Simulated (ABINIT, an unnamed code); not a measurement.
# A GW chain in ABINIT: MoSe2 (P6_3/mmc)

Wanted: ground state, empty states, screening and self-energy for MoSe2 (P6_3/mmc).

Method: PBE and many-body steps on it, plane waves, in ABINIT 10.8.3.

The database entry behind the starting cell has ideal inner coordinates that were not refined, so it need not match the best structure at ambient conditions.

## (1) The starting structure

Symmetry: P6_3/mmc, No. 194, hexagonal system. The conventional cell has a = 3.288 Å, b = 3.288 Å, c = 12.900 Å, α = 90.00°, β = 90.00°, γ = 120.00°. Nearest to Mo lie 6 Se at 2.49 Å. Nearest to Se lie 3 Mo at 2.49 Å. Farther neighbours and most contacts between anions are not listed.

The cell and positions come from the Crystallography Open Database and are kept as given unless a step says otherwise.

## (2) Ground state

This step: ABINIT 10.8.3; DFT, PBE, plane waves, norm-conserving pseudopotentials.

The ground-state density comes first.

Input file run.abi:

```
acell 3*1.0 Angstrom
rprim 
  3.287999999975 0.000000000006 0.000000000000
  -1.643999999993 2.847491527619 0.000000000000
  0.000000000000 0.000000000000 12.900000000000
ntypat 2
znucl 42 34
natom 6
typat 1 1 2 2 2 2
xred 
  0.333333333333 0.666666666667 0.250000000000
  0.666666666667 0.333333333333 0.750000000000
  0.333333333333 0.666666666667 0.625000000000
  0.666666666667 0.333333333333 0.125000000000
  0.333333333333 0.666666666667 0.875000000000
  0.666666666667 0.333333333333 0.375000000000
pp_dirpath "pseudos"
pseudos "Mo.upf, Se.upf"
ecut 48
ngkpt 6 6 2
nshiftk 1
shiftk 0 0 0
kptopt 1
chksymbreak 0
nband 69
occopt 1
tolvrs 1e-08
nstep 60
prtwf 0
optforces 0
optstress 0
indata_prefix "in"
outdata_prefix "out"
tmpdata_prefix "tmp"
```

Started as:

```
$ OMP_NUM_THREADS=1 mpirun -n 4 abinit run.abi > log
```

Numbers of over 12 decimals in the logs are rounded to 6 here.

Log:

```text
.Version 10.8.3 of ABINIT. v10.8.2 released Aug 2026.

 Symmetries : space group P6_3/m m c (#194); Bravais hP (primitive hexag.)
================================================================================
 Values of the parameters that define the memory need of the present run
     intxc =       0    ionmov =       0      iscf =       7    lmnmax =       6
     lnmax =       6     mgfft =     160  mpssoang =       3    mqgrid =    7603
     natom =       6  nloc_mem =       1    nspden =       1   nspinor =       1
    nsppol =       1      nsym =      24    n1xccc =    2501    ntypat =       2
    occopt =       1   xclevel =       2
-    mband =          69        mffmem =           1         mkmem =           4
       mpw =       12975          nfft =      256000          nkpt =          14
================================================================================
  Rough estimation (10% accuracy) of disk space for files :
================================================================================

--------------------------------------------------------------------------------
------------- Echo of variables that govern the present computation ------------
--------------------------------------------------------------------------------
 -outvars: echo values of preprocessed input variables --------
            acell      1.8897261259E+00  1.8897261259E+00  1.8897261259E+00 Bohr

      chksymbreak           0
             ecut      4.80000000E+01 Hartree
-          fftalg         312

              ixc     -101130
              kpt      0.00000000E+00  0.00000000E+00  0.00000000E+00
                       1.66666667E-01  0.00000000E+00  0.00000000E+00
                       3.33333333E-01  0.00000000E+00  0.00000000E+00
                       5.00000000E-01  0.00000000E+00  0.00000000E+00
                       1.66666667E-01  1.66666667E-01  0.00000000E+00
                       3.33333333E-01  1.66666667E-01  0.00000000E+00
                       3.33333333E-01  3.33333333E-01  0.00000000E+00
                       0.00000000E+00  0.00000000E+00  5.00000000E-01
                       1.66666667E-01  0.00000000E+00  5.00000000E-01
                       3.33333333E-01  0.00000000E+00  5.00000000E-01
                       5.00000000E-01  0.00000000E+00  5.00000000E-01
[...]
kptrlatt        6    0    0      0    6    0      0    0    2
          kptrlen      3.72805170E+01
P           mkmem           4
            natom           6
            nband          69
            ngfft          40      40     160
             nkpt          14
            nstep          60
             nsym          24
           ntypat           2
              occ      2.000000  2.000000  2.000000  2.000000  2.000000  2.000000
                       2.000000  2.000000  2.000000  2.000000  2.000000  2.000000
                       2.000000  2.000000  2.000000  2.000000  2.000000  2.000000
                       2.000000  2.000000  2.000000  2.000000  2.000000  2.000000
                       2.000000  2.000000  2.000000  2.000000  2.000000  2.000000
                       2.000000  2.000000  2.000000  2.000000  2.000000  2.000000
                       2.000000  2.000000  2.000000  2.000000  2.000000  2.000000
                       2.000000  2.000000  2.000000  2.000000  2.000000  2.000000
                       2.000000  2.000000  2.000000  2.000000  2.000000  2.000000
                       2.000000  2.000000  2.000000  2.000000  2.000000  2.000000
                       2.000000  2.000000  0.000000  0.000000  0.000000  0.000000
[...]
optforces           0
        optstress           0
            prtwf           0
            rprim      3.2880000000E+00  6.0000000000E-12  0.0000000000E+00
[...]
spgroup         194

           tolvrs      1.00000000E-08

             xred      3.3333333333E-01  6.6666666667E-01  2.5000000000E-01
[...]
znucl       42.00000   34.00000

================================================================================

 chkinp: Checking input parameters for consistency.

================================================================================
== DATASET  1 ==================================================================
-   mpi_nproc: 4, omp_nthreads: 1 (-1 if OMP is not activated)

--- !DatasetInfo
iteration_state: {dtset: 1, }
dimensions: {natom: 6, nkpt: 14, mband: 69, nsppol: 1, nspinor: 1, nspden: 1, mpw: 12975, }
cutoff_energies: {ecut:  48.0, pawecutdg:  -1.0, }
electrons: {nelect:   1.24000000E+02, charge:   0.00000000E+00, occopt:   1.00000000E+00, tsmear:   1.00000000E-02, }

 Real(R)+Recip(G) space primitive vectors, cartesian coordinates (Bohr,Bohr^-1):
 R(1)=  6.2134195  0.0000000  0.0000000  G(1)=  0.1609420  0.0929199  0.0000000
 R(2)= -3.1067098  5.3809791  0.0000000  G(2)=  0.0000000  0.1858398  0.0000000
 R(3)=  0.0000000  0.0000000 24.3774670  G(3)=  0.0000000  0.0000000  0.0410215
 Unit cell volume ucvol=  8.1504307E+02 bohr^3
 Angles (23,13,12)=  9.00000000E+01  9.00000000E+01  1.20000000E+02 degrees

 getcut: wavevector=  0.0000  0.0000  0.0000  ngfft=  40  40 160
         ecut(hartree)=     48.000   => boxcut(ratio)=   2.06416

--- Pseudopotential description ------------------------------------------------
[...]
pspatm: atomic psp has been read  and splines computed

- Se Generated using ONCVPSP code by D. R. Hamann
- 34.00000  24.00000  171031                  znucl, zion, pspdat
12 -101130 2 -1 1214                          pspcod,pspxc,lmax,lloc,mmax
     nproj     2     2     2
  pspatm : epsatm=   25.39064422
         --- l  ekb(1:nproj) -->
[...]
pspatm: atomic psp has been read  and splines computed

   1.65510802E+04                                ecore*ucvol(ha*bohr**3)
--------------------------------------------------------------------------------

_setup2: Arith. and geom. avg. npw (full set) are   12945.375   12945.360

================================================================================

--- !BeginCycle
iteration_state: {dtset: 1, }
solver: {iscf: 7, nstep: 60, nline: 4, wfoptalg: 0, }
tolerances: {tolvrs: 1.00E-08, }

     iter   Etot(hartree)      deltaE(h)  residm     vres2
 ETOT  1  -1486.8635620412    -1.487E+03 1.822E+00 2.025E+03
 ETOT  2  -1493.2936455884    -6.430E+00 5.524E-02 9.342E+03
 ETOT  3  -1493.7299686256    -4.363E-01 6.495E-02 1.810E+02
 ETOT  4  -1493.7381796920    -8.211E-03 3.814E-03 1.705E+02
 ETOT  5  -1493.7440826639    -5.903E-03 1.907E-03 2.905E+01
 ETOT  6  -1493.7464029326    -2.320E-03 2.011E-03 5.223E+00
 ETOT  7  -1493.7466431633    -2.402E-04 8.863E-04 1.761E-02
 ETOT  8  -1493.7466446435    -1.480E-06 1.385E-03 5.955E-03
 ETOT  9  -1493.7466449294    -2.859E-07 6.508E-04 6.905E-04
 ETOT 10  -1493.7466450125    -8.313E-08 8.739E-04 2.458E-06
 ETOT 11  -1493.7466450130    -4.609E-10 4.130E-04 8.419E-07
 ETOT 12  -1493.7466450130    -2.547E-11 5.445E-04 2.504E-08
 ETOT 13  -1493.7466450129     7.140E-11 2.677E-04 8.336E-10

 At SCF step   13       vres2   =  8.34E-10 < tolvrs=  1.00E-08 =>converged.

--- !ResultsGS
iteration_state: {dtset: 1, }
comment   : Summary of ground state results
lattice_vectors:
- [  6.2134195,   0.0000000,   0.0000000, ]
- [ -3.1067098,   5.3809791,   0.0000000, ]
- [  0.0000000,   0.0000000,  24.3774670, ]
lattice_lengths: [   6.21342,    6.21342,   24.37747, ]
lattice_angles: [ 90.000,  90.000, 120.000, ] # degrees, (23, 13, 12)
lattice_volume:   8.1504307E+02
convergence: {deltae:  7.140E-11, res2:  8.336E-10, residm:  2.677E-04, diffor:  0.000E+00, }
etotal    :  -1.49374665E+03
entropy   :   0.00000000E+00
fermie    :   3.39518890E-01
cartesian_stress_tensor: null
pressure_GPa: null
xred      :
- [  3.3333E-01,   6.6667E-01,   2.5000E-01, Mo]
- [  6.6667E-01,   3.3333E-01,   7.5000E-01, Mo]
- [  3.3333E-01,   6.6667E-01,   6.2500E-01, Se]
- [  6.6667E-01,   3.3333E-01,   1.2500E-01, Se]
- [  3.3333E-01,   6.6667E-01,   8.7500E-01, Se]
- [  6.6667E-01,   3.3333E-01,   3.7500E-01, Se]
cartesian_forces: null
force_length_stats: {min: null, max: null, mean: null, }

 Integrated electronic density in atomic spheres:
 ------------------------------------------------
 Atom  Sphere_radius  Integrated_density
[...]
================================================================================

 ----iterations are completed or convergence reached----

 Mean square residual over all n,k,spin=   72.220E-08; max=  26.775E-05
 reduced coordinates (array xred) for    6 atoms
[...]
0.666666666667      0.333333333333      0.750000000000
       0.333333333333      0.666666666667      0.625000000000
       0.666666666667      0.333333333333      0.125000000000
       0.333333333333      0.666666666667      0.875000000000
       0.666666666667      0.333333333333      0.375000000000
 rms dE/dt=  0.0000E+00; max dE/dt=  0.0000E+00; dE/dt below (all hartree)
    1       0.000000000000      0.000000000000      0.000000000000
    2       0.000000000000      0.000000000000      0.000000000000
    3       0.000000000000      0.000000000000      0.000000000000
    4       0.000000000000      0.000000000000      0.000000000000
    5       0.000000000000      0.000000000000      0.000000000000
    6       0.000000000000      0.000000000000      0.000000000000

 cartesian coordinates (angstrom) at end:
    1     -3.67e-12     1.898328     3.225000
    2      1.644000     0.949164     9.675000
    3     -3.67e-12     1.898328     8.062500
    4      1.644000     0.949164     1.612500
    5     -3.67e-12     1.898328    11.287500
    6      1.644000     0.949164     4.837500
 length scales=  1.889726125908  1.889726125908  1.889726125908 bohr
              =  1.000000000000  1.000000000000  1.000000000000 angstroms
 prteigrs : about to open file out_EIG
 Fermi (or HOMO) energy (hartree) =   0.33952   Average Vxc (hartree)=  -0.41331
 Eigenvalues (hartree) for nkpt=  14  k points:
 kpt#   1, nband= 69, wtk=  0.01389, kpt=  0.0000  0.0000  0.0000 (reduced coord)
  -7.31439   -7.31439   -7.31439   -7.31439   -5.09091   -5.09091   -5.09091   -5.09091
  -5.09091   -5.09091   -5.09091   -5.09091   -5.08888   -5.08887   -5.08887   -5.08887
  -1.91317   -1.91317   -1.42314   -1.42314   -1.42314   -1.42314   -1.42312   -1.42312
  -1.42312   -1.42312   -1.42140   -1.42140   -1.42139   -1.42139   -1.42135   -1.42135
  -1.42134   -1.42134   -1.42072   -1.42072   -1.42060   -1.42059   -0.96432   -0.96432
  -0.95759   -0.95759   -0.95759   -0.95759   -0.21477   -0.20622   -0.17406   -0.16041
   0.09477    0.13209    0.21805    0.23185    0.23185    0.23232    0.23232    0.27096
   0.27096    0.27239    0.27239    0.29986    0.30735    0.33952    0.42825    0.42830
   0.43012    0.43014    0.43865    0.43874    0.44508
 prteigrs : prtvol=0 or 1, do not print more k-points.

--- !EnergyTerms
iteration_state     : {dtset: 1, }
comment             : Components of total free energy in Hartree
kinetic             :  6.29877999431901E+02
hartree             :  5.82293529304812E+02
xc                  : -1.36178660288701E+02
Ewald energy        : -7.00233141296774E+02
psp_core            :  2.03070005307541E+01
local_psp           : -1.56060132758395E+03
non_local_psp       : -3.29212045110948E+02
total_energy        : -1.49374664501291E+03
total_energy_eV     : -4.06469169110846E+04
band_energy         : -2.51931609052525E+02

== END DATASET(S) ==============================================================
================================================================================

 -outvars: echo values of variables after computation  --------
           etotal     -1.4937466450E+03
            nband          69
             nkpt          14
          spgroup         194
 [... the other variables as echoed above ...]

 Calculation completed.
```

It took 3.5 min on 4 MPI ranks of Arm Neoverse V1, shared host; peak memory 0.74 GiB.

Numbers from this step:

```yaml
total_energy: -40646.9169 eV
gap: 0.8933 eV
k_of_the_valence_top: 0, 0, 0
k_of_the_conduction_bottom: 0.3333, 0.3333, 0
least_direct_gap: 1.376 eV
```

The gap is indirect, with the least direct gap 0.48 eV higher.

## (3) Empty states on the mesh, 3×3×1 mesh, 299 bands

The sums over transitions need many empty states on a uniform mesh; this step solves for them.

run.abi: that of step 2 with these lines changed.

```diff
@@ -19,3 +19,3 @@
 ecut 48
-ngkpt 6 6 2
+ngkpt 3 3 1
 nshiftk 1
@@ -24,9 +24,10 @@
 chksymbreak 0
-nband 69
-occopt 1
-tolvrs 1e-08
+iscf -2
+irdden 1
+istwfk *1
+nband 299
+nbdbuf 26
+tolwfr 1e-09
 nstep 60
-prtwf 0
-optforces 0
-optstress 0
+prtvol 0
 indata_prefix "in"
```

Started as:

```
$ OMP_NUM_THREADS=1 mpirun -n 3 abinit run.abi > log
```

Log:

```text
.Version 10.8.3 of ABINIT. v10.8.2 released Aug 2026.

 Symmetries : space group P6_3/m m c (#194); Bravais hP (primitive hexag.)
[... echo of the input left out ...]
== DATASET  1 ==================================================================
-   mpi_nproc: 3, omp_nthreads: 1 (-1 if OMP is not activated)

--- !DatasetInfo
iteration_state: {dtset: 1, }
dimensions: {natom: 6, nkpt: 3, mband: 299, nsppol: 1, nspinor: 1, nspden: 1, mpw: 12966, }
cutoff_energies: {ecut:  48.0, pawecutdg:  -1.0, }
electrons: {nelect:   1.24000000E+02, charge:   0.00000000E+00, occopt:   1.00000000E+00, tsmear:   1.00000000E-02, }

 Real(R)+Recip(G) space primitive vectors, cartesian coordinates (Bohr,Bohr^-1):
 R(1)=  6.2134195  0.0000000  0.0000000  G(1)=  0.1609420  0.0929199  0.0000000
 R(2)= -3.1067098  5.3809791  0.0000000  G(2)=  0.0000000  0.1858398  0.0000000
 R(3)=  0.0000000  0.0000000 24.3774670  G(3)=  0.0000000  0.0000000  0.0410215
 Unit cell volume ucvol=  8.1504307E+02 bohr^3
 Angles (23,13,12)=  9.00000000E+01  9.00000000E+01  1.20000000E+02 degrees

 getcut: wavevector=  0.0000  0.0000  0.0000  ngfft=  40  40 160
         ecut(hartree)=     48.000   => boxcut(ratio)=   2.06416

--- Pseudopotential description ------------------------------------------------
- Mo Generated using ONCVPSP code by D. R. Hamann
- 42.00000  14.00000  171031                  znucl, zion, pspdat
12 -101130 2 -1 1640                          pspcod,pspxc,lmax,lloc,mmax
     nproj     2     2     2
  pspatm : epsatm=   15.95693798
         --- l  ekb(1:nproj) -->
             0   13.833287    1.350687
             1    8.015347    1.134034
             2    2.765699    0.969071
 pspatm: atomic psp has been read  and splines computed

- Se Generated using ONCVPSP code by D. R. Hamann
- 34.00000  24.00000  171031                  znucl, zion, pspdat
12 -101130 2 -1 1214                          pspcod,pspxc,lmax,lloc,mmax
     nproj     2     2     2
  pspatm : epsatm=   25.39064422
         --- l  ekb(1:nproj) -->
[...]
pspatm: atomic psp has been read  and splines computed

--------------------------------------------------------------------------------

================================================================================
 prteigrs : about to open file out_EIG
 Non-SCF case, kpt    1 (  0.00000  0.00000  0.00000), residuals and eigenvalues=
  2.27E-10  2.47E-10  2.56E-10  2.22E-10  3.60E-10  3.24E-10  3.32E-10  3.76E-10
  2.90E-10  2.93E-10  2.73E-10  3.22E-10  3.66E-10  3.62E-10  3.74E-10  3.14E-10
  2.47E-10  3.10E-10  1.01E-10  7.87E-11  8.80E-11  6.57E-11  9.40E-11  8.54E-11
[...]
-7.3144E+00 -7.3144E+00 -7.3144E+00 -7.3144E+00 -5.0909E+00 -5.0909E+00
 -5.0909E+00 -5.0909E+00 -5.0909E+00 -5.0909E+00 -5.0909E+00 -5.0909E+00
 -5.0889E+00 -5.0889E+00 -5.0889E+00 -5.0889E+00 -1.9132E+00 -1.9132E+00
[...]
3.0563E+00  3.0646E+00  3.0646E+00  3.0749E+00  3.0919E+00  3.0967E+00
  3.0967E+00  3.1037E+00  3.1429E+00  3.1654E+00  3.1657E+00  3.1784E+00
  3.1959E+00  3.1971E+00  3.2019E+00  3.2088E+00  3.2130E+00
 prteigrs : prtvol=0 or 1, do not print more k-points.

--- !ResultsGS
iteration_state: {dtset: 1, }
comment   : Summary of ground state results
lattice_vectors:
- [  6.2134195,   0.0000000,   0.0000000, ]
- [ -3.1067098,   5.3809791,   0.0000000, ]
- [  0.0000000,   0.0000000,  24.3774670, ]
lattice_lengths: [   6.21342,    6.21342,   24.37747, ]
lattice_angles: [ 90.000,  90.000, 120.000, ] # degrees, (23, 13, 12)
lattice_volume:   8.1504307E+02
convergence: {deltae:  0.000E+00, res2:  0.000E+00, residm:  9.950E-10, diffor:  0.000E+00, }
etotal    :  -1.49374665E+03
entropy   :   0.00000000E+00
fermie    :   3.39518890E-01
cartesian_stress_tensor: null
pressure_GPa: null
xred      :
- [  3.3333E-01,   6.6667E-01,   2.5000E-01, Mo]
- [  6.6667E-01,   3.3333E-01,   7.5000E-01, Mo]
- [  3.3333E-01,   6.6667E-01,   6.2500E-01, Se]
- [  6.6667E-01,   3.3333E-01,   1.2500E-01, Se]
- [  3.3333E-01,   6.6667E-01,   8.7500E-01, Se]
- [  6.6667E-01,   3.3333E-01,   3.7500E-01, Se]
cartesian_forces: null
force_length_stats: {min: null, max: null, mean: null, }

 Integrated electronic density in atomic spheres:
 ------------------------------------------------
 Atom  Sphere_radius  Integrated_density
[...]
================================================================================

 ----iterations are completed or convergence reached----

 Mean square residual over all n,k,spin=   45.212E-11; max=  99.502E-11
 reduced coordinates (array xred) for    6 atoms
[...]
0.666666666667      0.333333333333      0.375000000000

 cartesian coordinates (angstrom) at end:
    1     -3.67e-12     1.898328     3.225000
    2      1.644000     0.949164     9.675000
    3     -3.67e-12     1.898328     8.062500
    4      1.644000     0.949164     1.612500
    5     -3.67e-12     1.898328    11.287500
    6      1.644000     0.949164     4.837500
 length scales=  1.889726125908  1.889726125908  1.889726125908 bohr
              =  1.000000000000  1.000000000000  1.000000000000 angstroms
 prteigrs : about to open file out_EIG
 Eigenvalues (hartree) for nkpt=   3  k points:
 kpt#   1, nband=299, wtk=  0.11111, kpt=  0.0000  0.0000  0.0000 (reduced coord)
[...]
3.05247    3.05633    3.05633    3.06458    3.06458    3.07495    3.09185    3.09673
   3.09673    3.10367    3.14294    3.16540    3.16571    3.17838    3.19591    3.19713
   3.20187    3.20879    3.21305
 prteigrs : prtvol=0 or 1, do not print more k-points.

== END DATASET(S) ==============================================================
================================================================================

 -outvars: echo values of variables after computation  --------
            nband         299
             nkpt           3
          spgroup         194
 [... the other variables as echoed above ...]

 Calculation completed.
```

It took 3.9 min on 3 MPI ranks; peak memory 0.5 GiB; 12 min of CPU time.

This step gave:

```yaml
gap: 0.8933 eV
k_of_the_valence_top: 0, 0, 0
k_of_the_conduction_bottom: 0.3333, 0.3333, 0
least_direct_gap: 1.376 eV
k_points_computed: 3
lowest_point_of_the_top_converged_band_above_the_valence_top: 71.0868 eV
```

On this mesh the gap is 0.893 eV.

(Part 1 of 2 ends here.)

[Paths, hosts, dates, memory and timing lines, banners, echoed tables and standing remarks are left out of the program output.]

[Logs are printed without paths, hosts, clocks, repeated set-up lines and the standing remarks that a program may print on its own settings, such as how far it seeks lower states.]

[Runs of the session that timed out or met a known fault of the program may be left out.]

[Hosts, paths, dates, database ids (printed as entryN), source tags and the programs' standing remarks are cut or masked in the printed files.]

[G0W0 gaps are taken among the corrected bands and points alone; a level outside them can change the order at an edge.]

[Where the unnamed code stands beside ABINIT at settings called matched, ABINIT's density can come from a denser mesh and the files from another edition; pairs whose starting gaps differed by over 0.03 eV were left out, so agreement reads better than it is.]
